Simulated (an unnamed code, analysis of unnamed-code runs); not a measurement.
Computed results, one entry a study.

### MnRh2O4 (Fd-3m): does an added hole stay on O?

The cell holds 56 atoms: 8 Mn, 16 Rh and 32 O. Cell: a = 8.610 Å, b = 8.610 Å, c = 8.610 Å, α = 90.0°, β = 90.0°, γ = 90.0°. It derives from MnRh2O4 (space group Fd-3m). Nearest the centre at fractional (0.486, 0.264, 0.625): Rh9 at 1.36 Å, O53 at 1.52 Å, O27 at 1.52 Å, O29 at 2.44 Å, O49 at 2.44 Å, Mn7 at 2.52 Å, Mn3 at 2.52 Å, Rh17 at 2.64 Å. The cell carries charge +1.

| Item | Value |
| --- | --- |
| method | plane-wave PAW DFT, PBEsol+U; relaxation of all atoms of a supercell at fixed charge in a uniform background; PAW set soft_1 (and 2 further levels or steps) |
| program | unnamed code and analysis of the unnamed code runs 0.2.0 |
| settings of one run | cutoff 420 eV, 1×1×1 k-mesh, smearing width 0.01 eV, sites (26, 52), host order antiferromagnetic in the unit cell, high spin, PAW set soft 1, cell from the host's, relaxed in a run of its own, Hubbard terms Mn d U_eff 5 eV; O p U_eff 5 eV |
| cost | 2 runs, 96 s in all on 4 threads of Intel Xeon Platinum 8375C at 2.90GHz (Ice Lake), shared host (the runs of this entry) |
| notes | The cell carries charge +1 in a uniform background. The run is spin-polarised, with a total moment of 1.00 μB a cell (absolute 40.13). One k-point samples the zone, so gaps and level spacings can miss the band edges. Limits: sampling at the zone centre alone can move energies of charged and open-shell states by tenths of an eV or more in cells of this size; the images are only 8.6 Å apart; gap and trapping depend on the U chosen (Mn d 5.0 eV, O p 5.0 eV); spin–orbit coupling, which can matter with heavy atoms, is left out. |
| carrier trapped on the chosen site | no |
| size of the moment change on that site | 0.01 μB |

With PBEsol+U (5 eV) (Mn d 5.0 eV, O p 5.0 eV) the hole does not stay on the chosen O atom: it is spread over more than 30 atoms in effect, so no hop between such sites was computed. The magnetic order was assumed and need not be the ground state; parallel spins on neighbours help a carrier to spread. The search for lower electronic states was switched off. Another U, a hybrid or another start may give another answer.

[Hosts, paths, dates, database ids (printed as entryN), source tags and the programs' standing remarks are cut or masked in the printed files.]
